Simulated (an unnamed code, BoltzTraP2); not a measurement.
# PbSe: band edges, effective masses and transport

Aim: where do the bands of PbSe have their extrema, how heavy are electrons and holes, and what Seebeck coefficient follows?

Main program and level: unnamed code; DFT LDA, scalar-relativistic, plane waves, PAW.

Report form: the programs' logs are mostly left out.

## 1. Set-up

Symmetry: Cmcm, No. 63, orthorhombic system. The conventional cell has a = 4.310 Å, b = 12.268 Å, c = 4.450 Å, α = 90.00°, β = 90.00°, γ = 90.00°. Nearest to Pb lie 5 Se at 2.82 to 3.10 Å. Nearest to Se lie 5 Pb at 2.82 to 3.10 Å. Farther neighbours and most contacts between anions are not listed.

Structure file:

```cif
data_structure
_symmetry_space_group_name_H-M 'Cmcm'
_symmetry_Int_Tables_number 63
_cell_length_a 4.3098
_cell_length_b 12.2679
_cell_length_c 4.4505
_cell_angle_alpha 90.000
_cell_angle_beta 90.000
_cell_angle_gamma 90.000
_cell_volume 235.30
loop_
_atom_site_label
_atom_site_type_symbol
_atom_site_symmetry_multiplicity
_atom_site_Wyckoff_symbol
_atom_site_fract_x
_atom_site_fract_y
_atom_site_fract_z
_atom_site_occupancy
Pb1 Pb 4 c 0.50000 0.86824 0.75000 1
Se1 Se 4 c 0.50000 0.63871 0.75000 1
```

## 2. A first look on a coarse mesh

A coarse mesh with broad smearing shows cheaply whether there is a gap and how far the cell is from rest. The later settings follow from it.

File input.yaml:

```yaml
crystal:
  lattice:
    - [2.154877, -6.133947, 0.0]
    - [2.154877, 6.133947, 0.0]
    - [0.0, 0.0, 4.450494]
  atoms:
    - { symbol: Pb, position: [0.631761, 0.368239, 0.75] }
    - { symbol: Pb, position: [0.368239, 0.631761, 0.25] }
    - { symbol: Se, position: [0.86129, 0.13871, 0.75] }
    - { symbol: Se, position: [0.13871, 0.86129, 0.25] }
kpoints:
  mp_grid: { grid: [4, 4, 4] }
hamiltonian:
  xc: lda
scf:
  occupations: { method: gaussian, width: 0.1 }
output:
  forces: true
  stress: true
  eigenvalues: true
```

On the command line:

```console
> dft run input.yaml --threads 2 --pin off --max-ram 5120MiB --backend cpu --events-out ev --progress --plain --runs-dir out
```

Wall time 0.8 s (2 threads of AMD EPYC 9R45, shared host); peak memory 0.47 GiB.

A gap read on the k-mesh alone can miss the band edges.

This step gave:

| Property | Result |
| --- | --- |
| free energy | -33973.0407 eV |
| pressure | -3.392 GPa |
| energy per atom | -8493.2602 eV |
| volume per atom | 29.41 Å³ |
| VBM k | 0, 0, -0.5 |
| CBM k | -0.5, -0.5, 0 |
| gap on the ground-state mesh | 1.108 eV |
| direct gap on the ground-state mesh | 1.350 eV |

Force by atom:

| atom | x (eV/Å) | y (eV/Å) | z (eV/Å) | size |
| --- | --- | --- | --- | --- |
| Pb1 | 0.000 | -0.105 | 0.000 | 0.105 |
| Pb2 | 0.000 | 0.105 | 0.000 | 0.105 |
| Se3 | 0.000 | 0.088 | 0.000 | 0.088 |
| Se4 | 0.000 | -0.088 | 0.000 | 0.088 |

The cell starts stretched (-3.4 GPa), and the mesh shows a gap of 1.11 eV.

## 3. Relaxation

Gaps and masses hang on the geometry, which is therefore relaxed at this level first.

input.yaml, the sections that differ from step 2:

```yaml
kpoints:
  mp_grid: { grid: [8, 8, 6] }
scf:
  occupations: { method: gaussian, width: 0.02 }
output:
  forces: true
  stress: true
  eigenvalues: true
  write_density: true
  write_potential: true
  elf: true
  volumetric_format: npy
relax:
  adjacent_minimum: "off"
  f_tol: 0.005
  max_steps: 80
  cell: { stress_tol: 0.05 }
# crystal, hamiltonian: as in step 2
```

The job ended after 21 s (2 threads; peak memory 0.65 GiB).

The steps of the relaxation:

| step | energy less that of the first step (eV) | largest force component (eV/Å) | pressure (GPa) | volume (Å³) |
| --- | --- | --- | --- | --- |
| 1 | 0.0000 | 0.0993 | -3.26 | 117.65 |
| 2 | -0.1005 | 0.1715 | 1.51 | 104.96 |
| 3 | -0.1149 | 0.0297 | -0.12 | 106.86 |
| 4 | -0.1153 | 0.0093 | -0.07 | 107.10 |
| 5 | -0.1155 | 0.0009 | 0.04 | 106.74 |
| 6 | -0.1155 | 0.0047 | 0.00 | 106.84 |
| 7* | -0.1141 | 0.0048 | -0.01 | 106.84 |

Relaxation steps marked * repeat the geometry before them on a plane-wave basis chosen anew for their cell, so energy and pressure can jump there.

The run keeps the 8 symmetry operations that it works with, so distortions that break them were not tested.

| conventional cell, symmetrised | before | after | change |
| --- | --- | --- | --- |
| a (Å) | 4.310 | 4.197 | -2.6 % |
| b (Å) | 12.268 | 11.653 | -5.0 % |
| c (Å) | 4.450 | 4.369 | -1.8 % |
| volume (Å³/atom) | 29.41 | 26.71 | -9.2 % |

The atoms that moved most (Å, as changes of fractional coordinates times the final cell):

| atom | dx | dy | dz | length |
| --- | --- | --- | --- | --- |
| Pb1 | 0.000 | 0.063 | 0.000 | 0.063 |
| Pb2 | 0.000 | -0.063 | 0.000 | 0.063 |
| Se3 | 0.000 | -0.061 | 0.000 | 0.061 |
| Se4 | 0.000 | 0.061 | 0.000 | 0.061 |

The relaxed structure:

```cif
data_structure
_symmetry_space_group_name_H-M 'P 1'
_symmetry_Int_Tables_number 1
_cell_length_a 6.1929
_cell_length_b 6.1929
_cell_length_c 4.3689
_cell_angle_alpha 90.000
_cell_angle_beta 90.000
_cell_angle_gamma 140.385
_cell_volume 106.84
loop_
_atom_site_label
_atom_site_type_symbol
_atom_site_fract_x
_atom_site_fract_y
_atom_site_fract_z
_atom_site_occupancy
Pb1 Pb 0.62638 0.37362 0.75000 1
Pb2 Pb 0.37362 0.62638 0.25000 1
Se3 Se 0.86653 0.13347 0.75000 1
Se4 Se 0.13347 0.86653 0.25000 1
```

This step gave:

| Item | Value |
| --- | --- |
| free energy | -33973.1434 eV |
| pressure | -0.009463 GPa |
| energy per atom | -8493.2858 eV |
| volume per atom | 26.71 Å³ |
| VBM k | 0.125, 0.25, 0 |
| CBM k | 0.375, 0.375, 0 |
| gap on the ground-state mesh | 0.8159 eV |
| direct gap on the ground-state mesh | 0.9523 eV |

Electrostatic potential energy in the bc plane of the conventional cell at fractional x = 0.000, with atoms of Pb and Se within 0.2 Å of it. With pseudopotentials it is smooth inside the atoms' cores, unlike the true potential.

Ten even steps from '0' (-31 eV) to '9' (14 eV), each cell a mean:
```
998655799862126899998899999999999
985565478720001699999999999999999
984677478601310589999999999999999
985676478600210689999999999999999
996444589830003799999999999999999
999767899975457899987789999988999
999999999998889998731147998655799
999999999999999998400005886455479
999999999999999997203203885577569
999999999999999997202103885576469
999999999999999998510016897444589
999989999988788999864468999877899
```
Columns run along b (11.7 Å; values clipped at the 3rd and 97th percentile), rows up along c (4.4 Å), edges of the conventional cell, whose origin can differ from the input's. Atoms in or near the plane, at fractional coordinates: Pb at (0.37, 0.75), Pb at (0.63, 0.25), Se at (0.13, 0.75), Se at (0.87, 0.25).

Valence density in the bc plane of the conventional cell at fractional x = 0.000, with atoms of Pb and Se within 0.2 Å of it. It is the smooth field of the valence electrons, not physical close to the nuclei.

Values in e/Å³, 7 rows by 16 columns, each cell a mean:
```
 0  1  2  0  0  2  2  0  0  0  0  0  0  0  0  0
 0  7 21  1  1  5  6  1  0  0  0  0  0  0  0  0
 0  2  5  1  0  2  3  0  0  0  0  0  0  0  0  0
 0  0  0  0  0  0  0  0  0  1  1  0  0  0  0  0
 0  0  0  0  0  0  0  0  0  3  5  1  0  8  7  0
 0  0  0  0  0  0  0  0  0  4  6  1  1 12 11  0
 0  0  0  0  0  0  0  0  0  1  1  0  0  1  1  0
```
Columns run along b (11.7 Å), rows up along c (4.4 Å), edges of the conventional cell, whose origin can differ from the input's. Atoms in or near the plane, at fractional coordinates: Pb at (0.37, 0.75), Pb at (0.63, 0.25), Se at (0.13, 0.75), Se at (0.87, 0.25).

ELF in the bc plane of the conventional cell at fractional x = 0.000, with atoms of Pb and Se within 0.2 Å of it. It is the smooth field of the valence electrons, not physical close to the nuclei.

Values, 7 rows by 16 columns, each cell a mean:
```
0.42 0.75 0.71 0.65 0.29 0.34 0.34 0.37 0.13 0.17 0.17 0.09 0.17 0.40 0.37 0.13
0.60 0.64 0.34 0.71 0.36 0.15 0.10 0.43 0.16 0.06 0.06 0.04 0.04 0.07 0.06 0.08
0.48 0.74 0.64 0.68 0.32 0.29 0.28 0.40 0.13 0.12 0.12 0.06 0.12 0.28 0.25 0.10
0.18 0.57 0.66 0.43 0.16 0.27 0.32 0.20 0.21 0.36 0.35 0.21 0.43 0.71 0.72 0.37
0.12 0.12 0.18 0.09 0.04 0.08 0.09 0.10 0.39 0.26 0.18 0.32 0.62 0.58 0.63 0.67
0.13 0.08 0.11 0.06 0.04 0.06 0.07 0.10 0.41 0.21 0.12 0.33 0.64 0.51 0.56 0.69
0.14 0.46 0.56 0.34 0.12 0.21 0.25 0.15 0.26 0.39 0.36 0.25 0.50 0.74 0.75 0.46
```
Columns run along b (11.7 Å), rows up along c (4.4 Å), edges of the conventional cell, whose origin can differ from the input's. Atoms in or near the plane, at fractional coordinates: Pb at (0.37, 0.75), Pb at (0.63, 0.25), Se at (0.13, 0.75), Se at (0.87, 0.25).

## 4. Relaxing the structure

This relaxation starts from the cell in which the run before ended, with a plane-wave basis chosen for that cell.

input.yaml, the sections that differ from step 3:

```yaml
crystal:
  lattice:
    - [2.0985589122, -5.8265026857, 0.0]
    - [2.0985589122, 5.8265026857, 0.0]
    - [0.0, 0.0, 4.3688956415]
  atoms:
    - { symbol: Pb, position: [0.626383593, 0.373616407, 0.75] }
    - { symbol: Pb, position: [0.373616407, 0.626383593, 0.25] }
    - { symbol: Se, position: [0.8665324634, 0.1334675366, 0.75] }
    - { symbol: Se, position: [0.1334675366, 0.8665324634, 0.25] }
# kpoints, hamiltonian, scf, output, relax: as in step 3
```

Wall time 5.5 s (2 threads); peak memory 0.63 GiB.

Little changed from the start: no atom moved by 0.005 Å and no cell edge by 0.1 %.

## 5. Tighter thresholds

The runs that follow take small differences, which need a base closer to rest than an ordinary relaxation gives.

input.yaml, the sections that differ from step 4:

```yaml
scf:
  occupations: { method: fixed }
output:
  forces: true
  stress: true
  eigenvalues: true
relax:
  adjacent_minimum: "off"
  f_tol: 0.001
  max_steps: 60
  cell: { stress_tol: 0.01 }
# crystal, kpoints, hamiltonian: as in step 4
```

The job ended after 9.3 s (2 threads; peak memory 0.62 GiB; 18 s of CPU time).

Little changed from the start: no atom moved by 0.005 Å and no cell edge by 0.1 %.

Numbers from this step:

```yaml
pressure: 5.03e-4 GPa
volume_per_atom: 26.70 Å³
gap_on_the_ground_state_mesh: 0.8114 eV
direct_gap_on_the_ground_state_mesh: 0.9518 eV
```

## 6. Bands over the whole zone

Transport needs the bands over the whole zone. They are solved at fixed density on 14×14×12 points, with empty bands.

File input.yaml:

```yaml
crystal:
  lattice:
    - [2.0980527452, -5.8268473988, 0.0]
    - [2.0980527452, 5.8268473988, 0.0]
    - [0.0, 0.0, 4.3681579262]
  atoms:
    - { symbol: Pb, position: [0.6263483538, 0.3736516462, 0.75] }
    - { symbol: Pb, position: [0.3736516462, 0.6263483538, 0.25] }
    - { symbol: Se, position: [0.8665900195, 0.1334099805, 0.75] }
    - { symbol: Se, position: [0.1334099805, 0.8665900195, 0.25] }
kpoints:
  mp_grid: { grid: [8, 8, 6] }
  band_path:
    path:
      - [[0.0, 0.0, 0.0], [-0.5, 0.5, 0.0], [-0.28241198, 0.71758802, 0.0]]
      - [[0.28241198, 0.28241198, 0.0], [0.0, 0.0, 0.0], [0.0, 0.0, 0.5], [0.28241198, 0.28241198, 0.5]]
      - [[-0.28241198, 0.71758802, 0.5], [-0.5, 0.5, 0.5], [-0.5, 0.5, 0.0]]
      - [[0.0, 0.0, 0.0], [0.0, 0.5, 0.0], [0.0, 0.5, 0.5], [0.0, 0.0, 0.5], [-0.5, 0.5, 0.5]]
    npoints: 8
hamiltonian:
  xc: lda
scf:
  occupations: { method: gaussian, width: 0.01 }
  n_extra_bands: 10
output:
  eigenvalues: true
  boltztrap: { nscf_kmesh: [14, 14, 12] }
checkpoint:
  read: start.run
  write: ck
  compress: false
  write_wavefunctions: false
  write_every: 100000
```

It took 11 s on 2 threads; peak memory 0.97 GiB; 22 s of CPU time.

The electronic bands at the labelled points (eV, zero at the Fermi level of the run; v1 is the highest filled band, c1 the lowest empty one):

| point | v4 | v3 | v2 | v1 | c1 | c2 | c3 | c4 |
| --- | --- | --- | --- | --- | --- | --- | --- | --- |
| Γ | -2.74 | -2.37 | -1.92 | -1.04 | 3.79 | 3.91 | 4.37 | 4.86 |
| halfway | -3.13 | -2.23 | -1.92 | -0.95 | 2.67 | 3.38 | 4.13 | 4.38 |
| Y | -2.73 | -1.95 | -1.66 | -1.26 | 0.61 | 3.70 | 3.78 | 4.04 |
| halfway | -2.35 | -1.96 | -1.27 | -1.17 | 0.39 | 2.36 | 2.47 | 3.73 |
| C0 | -1.69 | -1.59 | -1.02 | -0.91 | 0.73 | 0.81 | 0.86 | 2.09 |
| jump to Σ0 | -1.69 | -1.59 | -1.02 | -0.91 | 0.73 | 0.81 | 0.86 | 2.09 |
| halfway | -2.25 | -1.43 | -1.09 | -1.04 | 1.28 | 2.52 | 2.67 | 3.02 |
| Γ | -2.74 | -2.37 | -1.92 | -1.04 | 3.79 | 3.91 | 4.37 | 4.86 |
| halfway | -2.27 | -1.93 | -1.41 | -1.27 | 2.62 | 2.79 | 2.88 | 3.36 |
| Z | -1.44 | -1.44 | -0.41 | -0.41 | 0.88 | 0.88 | 1.73 | 1.73 |
| halfway | -3.12 | -3.12 | -2.54 | -2.54 | 3.49 | 3.49 | 4.52 | 4.52 |
| A0 | -3.48 | -3.48 | -1.88 | -1.88 | 2.56 | 2.56 | 5.17 | 5.17 |
| jump to E0 | -3.48 | -3.48 | -1.88 | -1.88 | 2.56 | 2.56 | 5.17 | 5.17 |
| halfway | -1.74 | -1.74 | -1.36 | -1.36 | 1.31 | 1.31 | 3.69 | 3.69 |
| T | -1.35 | -1.35 | -1.00 | -1.00 | 0.81 | 0.81 | 2.39 | 2.39 |
| halfway | -1.99 | -1.38 | -1.13 | -1.05 | 0.77 | 1.31 | 2.95 | 3.99 |
| Y | -2.73 | -1.95 | -1.66 | -1.26 | 0.61 | 3.70 | 3.78 | 4.04 |
| jump to Γ | -2.74 | -2.37 | -1.92 | -1.04 | 3.79 | 3.91 | 4.37 | 4.86 |
| halfway | -2.36 | -1.59 | -1.59 | -0.84 | 1.76 | 2.73 | 2.79 | 3.57 |
| S | -1.90 | -1.46 | -1.06 | -0.70 | 0.97 | 1.02 | 1.03 | 2.25 |
| halfway | -3.00 | -2.97 | -1.98 | -1.50 | 2.06 | 3.02 | 3.04 | 3.77 |
| R | -4.06 | -4.06 | -1.78 | -1.78 | 2.54 | 2.54 | 5.29 | 5.29 |
| halfway | -3.10 | -3.10 | -2.15 | -2.15 | 3.22 | 3.22 | 3.88 | 3.88 |
| Z | -1.44 | -1.44 | -0.41 | -0.41 | 0.88 | 0.88 | 1.73 | 1.73 |
| halfway | -1.55 | -1.55 | -0.68 | -0.68 | 1.22 | 1.22 | 2.05 | 2.05 |
| T | -1.35 | -1.35 | -1.00 | -1.00 | 0.81 | 0.81 | 2.39 | 2.39 |

The path shows a direct gap of 0.56 eV (valence top between Σ0 and Γ, conduction bottom between Σ0 and Γ).

## 7. Search between mesh points

An extremum need not lie on a mesh point. Small steps around each candidate give slope and curvature, and a Newton step moves towards the true extremum.

input.yaml, the sections that differ from step 6:

```yaml
kpoints:
  mp_grid: { grid: [8, 8, 6] }
output:
  eigenvalues: true
  eigenstates:
    kpoints:
      - [0.214285714, 0.214285714, 0.0]
      - [0.23326516, 0.23326516, 0.0]
      - [0.161574774, 0.266996655, 0.0]
      - [0.214285714, 0.214285714, 0.039515315]
      - [0.190433945, 0.264978473, 0.0]
      - [0.264978473, 0.190433945, 0.0]
      - [0.227706209, 0.227706209, 0.027941548]
      - [0.227706209, 0.227706209, -0.027941548]
      [... 87 more points cut here ...]
# crystal, hamiltonian, scf, checkpoint: as in step 6
```

The job ended after 4.6 s (2 threads; peak memory 0.61 GiB).

## 8. Locating the extrema

input.yaml, the sections that differ from step 7:

```yaml
output:
  eigenvalues: true
  eigenstates:
    kpoints:
      - [0.210750463, 0.210750463, 0.0]
      - [0.217076945, 0.217076945, 0.0]
      - [0.19318015, 0.228320777, 0.0]
      - [0.210750463, 0.210750463, 0.013171772]
      - [0.202799873, 0.227648049, 0.0]
      - [0.227648049, 0.202799873, 0.0]
      - [0.215223961, 0.215223961, 0.009313849]
      - [0.215223961, 0.215223961, -0.009313849]
      [... 87 more points cut here ...]
# crystal, kpoints, hamiltonian, scf, checkpoint: as in step 7
```

Run time: 4.5 s. Hardware: 2 threads; peak memory 0.61 GiB.

## 9. Effective masses

Central differences along 13 directions give the curvature at each extremum. Two step lengths are used, which the caption names.

input.yaml, the sections that differ from step 8:

```yaml
output:
  eigenvalues: true
  eigenstates:
    kpoints:
      - [0.209207136, 0.209207136, 0.0]
      - [0.21187846, 0.21187846, 0.0]
      - [0.201788163, 0.216626108, 0.0]
      - [0.209207136, 0.209207136, 0.005561711]
      - [0.205850041, 0.216342053, 0.0]
      - [0.216342053, 0.205850041, 0.0]
      - [0.211096047, 0.211096047, 0.003932724]
      - [0.211096047, 0.211096047, -0.003932724]
      [... 257 more points cut here ...]
# crystal, kpoints, hamiltonian, scf, checkpoint: as in step 8
```

Wall time 7.7 s (2 threads); peak memory 0.81 GiB; 15 s of CPU time.

Numbers from this step:

```
gap                             : 0.552 eV
least direct gap at the extrema : 0.5536 eV
```

Principal masses from central differences at 0.008 and 0.03 1/Å; none where several bands meet, where no mass tensor could be fitted or where the gap at the point is too small for a parabola; further search points (duplicates, points on the flank of a listed extremum, points without a mass tensor) are left out. Band extrema:

| band | point | k1 | k2 | k3 | valleys in the zone | degeneracy | E - E_VBM (eV) | direct gap there (eV) | m1 (m_e) | m2 (m_e) | m3 (m_e) | DOS mass of one valley (m_e) | conductivity mass (m_e) | non-parabolicity (1/eV) |
| --- | --- | --- | --- | --- | --- | --- | --- | --- | --- | --- | --- | --- | --- | --- |
| conduction | Γ-SIGMA_0 0.74 | 0.2092 | 0.2092 | 0 | 2 | 1 | 0.552 | 0.5538 | 0.0756 | 0.0958 | 0.136 | 0.0994 | 0.0966 | 1.3 |
| conduction | (-0.61,0.39,0) | 0.3891 | 0.3891 | 0 | 2 | 1 | 0.6745 | 1.561 | 0.0655 | 0.56 | 1.33 | 0.365 | 0.169 | 0.48 |
| valence | Γ-SIGMA_0 0.73 | 0.2072 | 0.2072 | 0 | 2 | 1 | 0 | 0.5536 | 0.0786 | 0.114 | 0.719 | 0.186 | 0.131 | 2.1 |
| valence | (0.31,-0.31,0.39) | 0.3146 | -0.3146 | 0.393 | 4 | 1 | -0.0479 | 0.9969 | 0.111 | 0.116 | 14 | 0.565 | 0.17 | 1.1 |

Cartesian directions of the cell. Directional masses, by row:

| band | point | branch from the edge | offset from the edge (eV) | m along 100 (m_e) | m along 010 (m_e) | m along 001 (m_e) | m along 110 (m_e) | m along 101 (m_e) | m along 011 (m_e) | m along 111 (m_e) |
| --- | --- | --- | --- | --- | --- | --- | --- | --- | --- | --- |
| conduction | Γ-SIGMA_0 0.74 | 1 | 0 | 0.0755 | 0.136 | 0.0957 | 0.097 | 0.0846 | 0.112 | 0.0966 |
| conduction | (-0.61,0.39,0) | 1 | 0 | 0.56 | 0.0656 | 1.33 | 0.117 | 0.791 | 0.125 | 0.168 |
| valence | Γ-SIGMA_0 0.73 | 1 | 0 | 0.0785 | 0.725 | 0.114 | 0.142 | 0.0933 | 0.197 | 0.131 |
| valence | (0.31,-0.31,0.39) | 1 | 0 | 0.111 | 2.59 | 0.12 | 0.213 | 0.116 | 0.367 | 0.208 |

The refined gap is 0.552 eV, 259 meV under the value on the ground-state mesh, which misses an extremum. Spin–orbit coupling is left out, and with these heavy atoms it can move the edges and change the masses.

(Part 1 of 2 ends here.)

[Launcher and loader lines and one remark on files are left out of these logs.]

[Logs are printed without paths, hosts, clocks, repeated set-up lines and the standing remarks that a program may print on its own settings, such as how far it seeks lower states.]

[Hosts, paths, dates, database ids (printed as entryN), source tags and the programs' standing remarks are cut or masked in the printed files.]
